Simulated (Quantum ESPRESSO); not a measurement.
# LiCl: band edges, effective masses and transport, part 3 of 5

How do electrons and holes move in LiCl? Find the band edges, their curvature and the transport coefficients against doping.

Quantum ESPRESSO 7.5; DFT LDA, scalar-relativistic, plane waves, PseudoDojo norm-conserving pseudopotentials.

So far. Step 2 (A first look on a coarse mesh): The cell starts stretched (-3.3 GPa), and the mesh shows a gap of 5.99 eV. Step 3 (Ground state): At this level the gap is 5.99 eV on the k-mesh of the self-consistent run, which can miss the band edges.

The database entry behind the starting cell differs from later determinations by our own check (0.1 to 0.3 % short, probably kX units), so it need not match the best structure at ambient conditions.

### Step 5. Locating the extrema

An extremum need not lie on a mesh point. Small steps around each candidate give slope and curvature, and a Newton step moves towards the true extremum.

bands.in reads:

```
 &control
  verbosity = 'high'
    calculation='bands',
    prefix='x',
    outdir='./tmp',
    pseudo_dir='./pseudo',
 /
 &system
  nbnd = 13
    ibrav=0,
    nat=2,
    ntyp=2,
    ecutwfc=74.0,
    occupations='fixed',
 /
 &electrons
  diago_full_acc = .true.
  diago_thr_init = 1.0d-9
    conv_thr=1.0d-12,
    mixing_beta=0.7,
    electron_maxstep=100,
 /
ATOMIC_SPECIES
 Li      6.9400  Li.upf
 Cl     35.4500  Cl.upf
CELL_PARAMETERS angstrom
     0.000000000    2.564770000    2.564770000
     2.564770000    0.000000000    2.564770000
     2.564770000    2.564770000    0.000000000
ATOMIC_POSITIONS crystal
 Li     0.000000000   0.000000000   0.000000000
 Cl     0.500000000   0.500000000   0.500000000
K_POINTS crystal
 19
   0.000000000  0.090909091 -0.090909091 1
   0.000000000  0.110591486 -0.071226695 1
   0.019682396  0.090909091 -0.071226695 1
   0.019682396  0.110591486 -0.090909091 1
   0.013917555  0.104826646 -0.063073980 1
  -0.013917555  0.104826646 -0.090909091 1
   0.013917555  0.118744202 -0.076991536 1
  -0.013917555  0.090909091 -0.076991536 1
   0.027835111  0.104826646 -0.076991536 1
   0.000000000  0.076991536 -0.076991536 1
   0.000000000  0.071226695 -0.110591486 1
  -0.019682396  0.090909091 -0.110591486 1
  -0.019682396  0.071226695 -0.090909091 1
  -0.013917555  0.076991536 -0.118744202 1
   0.013917555  0.076991536 -0.090909091 1
  -0.013917555  0.063073980 -0.104826646 1
   0.013917555  0.090909091 -0.104826646 1
  -0.027835111  0.076991536 -0.104826646 1
   0.000000000  0.104826646 -0.104826646 1
```

The run is started by

```sh
$ OMP_NUM_THREADS=1 mpirun -n 4 pw.x -nk 4 -in bands.in > bands.out
```

The program printed:

```text
[banner, memory and clock lines left out]
Program PWSCF v.7.5

     Atomic positions and unit cell read from directory:
     ./tmp/x.save/

     Message from routine setup:
     using ibrav=0 with symmetry is DISCOURAGED, use correct ibrav instead

     G-vector sticks info

     bravais-lattice index     =            0
     lattice parameter (alat)  =       6.8543  a.u.
     unit-cell volume          =     227.7046 (a.u.)^3
     number of atoms/cell      =            2
     number of atomic types    =            2
     number of electrons       =        10.00
     number of Kohn-Sham states=           13
     kinetic-energy cutoff     =      74.0000  Ry
     charge density cutoff     =     296.0000  Ry
     Exchange-correlation= SLA  PW   NOGX NOGC
                           (   1   4   0   0   0   0   0)

     celldm(1)=   6.854287  celldm(2)=   0.000000  celldm(3)=   0.000000
     celldm(4)=   0.000000  celldm(5)=   0.000000  celldm(6)=   0.000000

     crystal axes: (cart. coord. in units of alat)
               a(1) = (   0.000000   0.707107   0.707107 )
               a(2) = (   0.707107   0.000000   0.707107 )
               a(3) = (   0.707107   0.707107   0.000000 )

     reciprocal axes: (cart. coord. in units 2 pi/alat)
               b(1) = ( -0.707107  0.707107  0.707107 )
               b(2) = (  0.707107 -0.707107  0.707107 )
               b(3) = (  0.707107  0.707107 -0.707107 )

     PseudoPot. # 1 for Li read from file:
     ./pseudo/Li.upf
     Pseudo is Norm-conserving, Zval =  3.0
     Using radial grid of 1944 points,  4 beta functions with:
                l(1) =   0
                l(2) =   0
                l(3) =   1
                l(4) =   1

     PseudoPot. # 2 for Cl read from file:
     ./pseudo/Cl.upf
     Pseudo is Norm-conserving + core correction, Zval =  7.0
     Using radial grid of 1016 points,  6 beta functions with:
                l(1) =   0
                l(2) =   0
                l(3) =   1
                l(4) =   1
                l(5) =   2
                l(6) =   2

     atomic species   valence    mass     pseudopotential
     Li                3.00     6.94000     Li( 1.00)
     Cl                7.00    35.45000     Cl( 1.00)

     48 Sym. Ops., with inversion, found

   Cartesian axes

     site n.     atom                  positions (alat units)
         1        Li     tau(   1) = (   0.0000000   0.0000000   0.0000000  )
         2        Cl     tau(   2) = (   0.7071068   0.7071068   0.7071068  )

   Crystallographic axes

     site n.     atom                  positions (cryst. coord.)
         1        Li     tau(   1) = (  0.0000000  0.0000000  0.0000000  )
         2        Cl     tau(   2) = (  0.5000000  0.5000000  0.5000000  )

     number of k points=    19
                       cart. coord. in units 2pi/alat
        k(    1) = (  -0.0000000  -0.1285649   0.1285649), wk =   0.1052632
        k(    2) = (   0.0278351  -0.1285649   0.1285649), wk =   0.1052632
        k(    3) = (  -0.0000000  -0.1007298   0.1285649), wk =   0.1052632
        k(    4) = (  -0.0000000  -0.1285649   0.1564000), wk =   0.1052632
        k(    5) = (   0.0196824  -0.1088825   0.1285649), wk =   0.1052632
        k(    6) = (   0.0196824  -0.1482473   0.1285649), wk =   0.1052632
        [...]

                       cryst. coord.
        k(    1) = (   0.0000000   0.0909091  -0.0909091), wk =   0.1052632
        k(    2) = (   0.0000000   0.1105915  -0.0712267), wk =   0.1052632
        k(    3) = (   0.0196824   0.0909091  -0.0712267), wk =   0.1052632
        k(    4) = (   0.0196824   0.1105915  -0.0909091), wk =   0.1052632
        k(    5) = (   0.0139176   0.1048266  -0.0630740), wk =   0.1052632
        k(    6) = (  -0.0139176   0.1048266  -0.0909091), wk =   0.1052632
        [...]

     Dense  grid:    19603 G-vectors     FFT dimensions: (  40,  40,  40)

     Dynamical RAM for                 wfc:       0.49 MB

     Dynamical RAM for     wfc (w. buffer):       0.49 MB

     Dynamical RAM for           str. fact:       0.60 MB

     Dynamical RAM for           local pot:       0.00 MB

     Dynamical RAM for          nlocal pot:       0.97 MB

     Dynamical RAM for                qrad:       2.76 MB

     Dynamical RAM for          rho,v,vnew:       2.36 MB

     Dynamical RAM for           G-vectors:       1.27 MB

     Dynamical RAM for          h,s,v(r/c):       0.03 MB

     Dynamical RAM for          <psi|beta>:       0.01 MB

     Dynamical RAM for                 psi:       0.97 MB

     Dynamical RAM for                hpsi:       0.97 MB

     Dynamical RAM for      wfcinit/wfcrot:       0.98 MB

     The potential is recalculated from file :
     ./tmp/x.save/charge-density

     Starting wfcs are    6 randomized atomic wfcs +    7 random wfcs

     Band Structure Calculation
     Davidson diagonalization with overlap

     Computing kpt #:     1  of     5 on this pool

     Computing kpt #:     2  of     5 on this pool

     Computing kpt #:     3  of     5 on this pool

     Computing kpt #:     4  of     5 on this pool

     Computing kpt #:     5  of     5 on this pool

     ethr =  1.00E-09,  avg # of iterations = 35.2

     End of band structure calculation

          k =-0.0000-0.1286 0.1286 (  2467 PWs)   bands (ev):

   -40.9774 -11.7810   0.7968   1.2389   1.4601   8.1027  12.0219  12.7722
    12.9792  13.3666  15.0240  16.1716  17.8479

          k = 0.0278-0.1286 0.1286 (  2462 PWs)   bands (ev):

   -40.9774 -11.7787   0.7707   1.2543   1.4559   8.1067  12.0214  12.7615
    12.9018  13.4662  14.9561  16.1885  17.9328

          k =-0.0000-0.1007 0.1286 (  2469 PWs)   bands (ev):

   -40.9775 -11.8010   0.9102   1.2816   1.4531   8.0015  12.1527  12.8412
    13.1934  13.2910  14.9747  16.1072  17.5352

          k =-0.0000-0.1286 0.1564 (  2461 PWs)   bands (ev):

   -40.9772 -11.7565   0.6760   1.1877   1.4508   8.2281  11.8834  12.6105
    12.8172  13.4322  15.1731  16.2860  18.0827

     [... levels at further points cut ...]
          k = 0.0000-0.1482 0.1482 (  2471 PWs)   bands (ev):

   -40.9772 -11.7477   0.6278   1.1672   1.4574   8.2642  11.8391  12.6479
    12.6702  13.4741  15.2100  16.3004  18.2299

     XML data file, pseudopotentials, collected wavefunctions
```

Elapsed: 3.3 s, on 4 MPI ranks of Intel Xeon Platinum 8259CL at 2.50GHz (Skylake/Cascade Lake), shared host; peak memory 0.09 GiB.

### Step 6. Search between mesh points

bands.in reads:

```
 &control
  verbosity = 'high'
    calculation='bands',
    prefix='x',
    outdir='./tmp',
    pseudo_dir='./pseudo',
 /
 &system
  nbnd = 13
    ibrav=0,
    nat=2,
    ntyp=2,
    ecutwfc=74.0,
    occupations='fixed',
 /
 &electrons
  diago_full_acc = .true.
  diago_thr_init = 1.0d-9
    conv_thr=1.0d-12,
    mixing_beta=0.7,
    electron_maxstep=100,
 /
ATOMIC_SPECIES
 Li      6.9400  Li.upf
 Cl     35.4500  Cl.upf
CELL_PARAMETERS angstrom
     0.000000000    2.564770000    2.564770000
     2.564770000    0.000000000    2.564770000
     2.564770000    2.564770000    0.000000000
ATOMIC_POSITIONS crystal
 Li     0.000000000   0.000000000   0.000000000
 Cl     0.500000000   0.500000000   0.500000000
K_POINTS crystal
 19
   0.000000000  0.079175666 -0.079175666 1
   0.000000000  0.085736464 -0.072614867 1
   0.006560799  0.079175666 -0.072614867 1
   0.006560799  0.085736464 -0.079175666 1
   0.004639185  0.083814851 -0.069897295 1
  -0.004639185  0.083814851 -0.079175666 1
   0.004639185  0.088454036 -0.074536481 1
  -0.004639185  0.079175666 -0.074536481 1
   0.009278370  0.083814851 -0.074536481 1
   0.000000000  0.074536481 -0.074536481 1
   0.000000000  0.072614867 -0.085736464 1
  -0.006560799  0.079175666 -0.085736464 1
  -0.006560799  0.072614867 -0.079175666 1
  -0.004639185  0.074536481 -0.088454036 1
   0.004639185  0.074536481 -0.079175666 1
  -0.004639185  0.069897295 -0.083814851 1
   0.004639185  0.079175666 -0.083814851 1
  -0.009278370  0.074536481 -0.083814851 1
   0.000000000  0.083814851 -0.083814851 1
```

The program printed:

```text
[banner, memory and clock lines left out]
Program PWSCF v.7.5

     Atomic positions and unit cell read from directory:
     ./tmp/x.save/

     Message from routine setup:
     using ibrav=0 with symmetry is DISCOURAGED, use correct ibrav instead

     G-vector sticks info

     bravais-lattice index     =            0
     lattice parameter (alat)  =       6.8543  a.u.
     unit-cell volume          =     227.7046 (a.u.)^3
     number of atoms/cell      =            2
     number of atomic types    =            2
     number of electrons       =        10.00
[...]
k = 0.0000-0.1027 0.1120 (  2465 PWs)   bands (ev):

   -40.9776 -11.8125   0.9701   1.3047   1.4600   7.9347  12.2341  12.8862
    13.2665  13.3396  14.9099  16.0430  17.4364

          k =-0.0000-0.1120 0.1212 (  2467 PWs)   bands (ev):

   -40.9775 -11.7993   0.8958   1.2773   1.4599   8.0076  12.1395  12.8387
    13.1782  13.3077  14.9500  16.0994  17.6132

     [... levels at further points cut ...]
          k = 0.0000-0.1185 0.1185 (  2473 PWs)   bands (ev):

   -40.9775 -11.7966   0.8803   1.2716   1.4606   8.0217  12.1210  12.8295
    13.1473  13.3176  14.9564  16.1088  17.6552

     XML data file, pseudopotentials, collected wavefunctions
```

The job ended after 3.2 s (4 MPI ranks; peak memory 0.09 GiB; 12 s of CPU time).

(Continued in part 4 of 5.)

[Launcher and loader lines and one remark on files are left out of these logs.]

[Logs are printed without paths, hosts, clocks, repeated set-up lines and the standing remarks that a program may print on its own settings, such as how far it seeks lower states.]

[Hosts, paths, dates, database ids (printed as entryN), source tags and the programs' standing remarks are cut or masked in the printed files.]
